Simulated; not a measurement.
# TiC (Fm-3m): energy less the reference against strain, fitted and tested on a withheld row

The database entry behind the starting cell differs from later determinations by our own check (0.1 to 0.3 % short, probably kX units), so it need not match the best structure at ambient conditions.

System: TiC (Fm-3m), 1 C and 1 Ti in the cell. From the study “TiC (Fm-3m) under uniaxial strain along [001]”.

Method: DFT LDA, scalar-relativistic, plane waves, PAW; PAW set soft_1. Settings shared by all rows: cutoff 420 eV. The PAW files were made for PBE; the program adapts parts of them to the functional of the run, but their partial waves stay those of PBE, an approximation that was not tested in this session. Only the zone centre was solved, so an instability at another wavevector cannot show here.

Stress is positive in compression; energies are extrapolated to zero smearing, and E0 is that at rest; the edges not held and the atoms are relaxed in each cell; all runs use 16×16×16 k points and Methfessel-Paxton smearing of 0.2 eV.

Computed values, one withheld:

```
strain (%)  energy less the reference (meV/atom)
        -4                                 30.27
        -3                                     ?
        -2                                  6.96
        -1                                  1.66
         0                                  0.00
         1                                  1.55
         2                                  5.99
         3                                 13.03
         4                                 22.41
```

Choose a law, fit it, and give the withheld energy less the reference (strain = -3 %).

**Law.** Counted from rest, the energy starts with the square of the strain, and a cubic term holds the first anharmonic part. In symbols, E = c2 x² + c3 x³, x in %, with energy less the reference in meV/atom.

**Fit.** Least squares on 7 rows gives c2 = 1.643 and c3 = -0.061689.

```
strain (%)  computed     fit  computed − fit
        -4     30.27  30.236           0.034
        -2      6.96   7.066          -0.106
        -1      1.66   1.705          -0.045
         1      1.55   1.581          -0.031
         2      5.99   6.078          -0.088
         3     13.03  13.121          -0.091
         4     22.41  22.340           0.070
```

The cubic term is negative, so stretching costs less than compression of the same size.

**Prediction.** At strain = -3 % the law predicts 16.453 meV/atom. The computed value is 16.33 meV/atom, 0.123 below the prediction. The row lies between fitted rows, so this is an interpolation. The miss is 1.7 times the rms residual of the fit, 0.072.

Wall times in the study that this comes from, which may hold more runs than are used here (LDA, TiC, 2 atoms, cutoff 420 eV), all on 4 threads of AMD EPYC (Zen 3), shared host:

| run | k-mesh | runs | wall time |
| --- | --- | --- | --- |
| cell relaxation | 8×8×8 | 1 | 3 s |
| cell relaxation | 16×16×16 | 10 | 4 to 21 s each |
| DFPT phonons | 16×16×16 | 9 | 15 to 36 s each |

[Logs are printed without paths, hosts, clocks, repeated set-up lines and the standing remarks that a program may print on its own settings, such as how far it seeks lower states.]

[Hosts, paths, dates, database ids (printed as entryN), source tags and the programs' standing remarks are cut or masked in the printed files.]
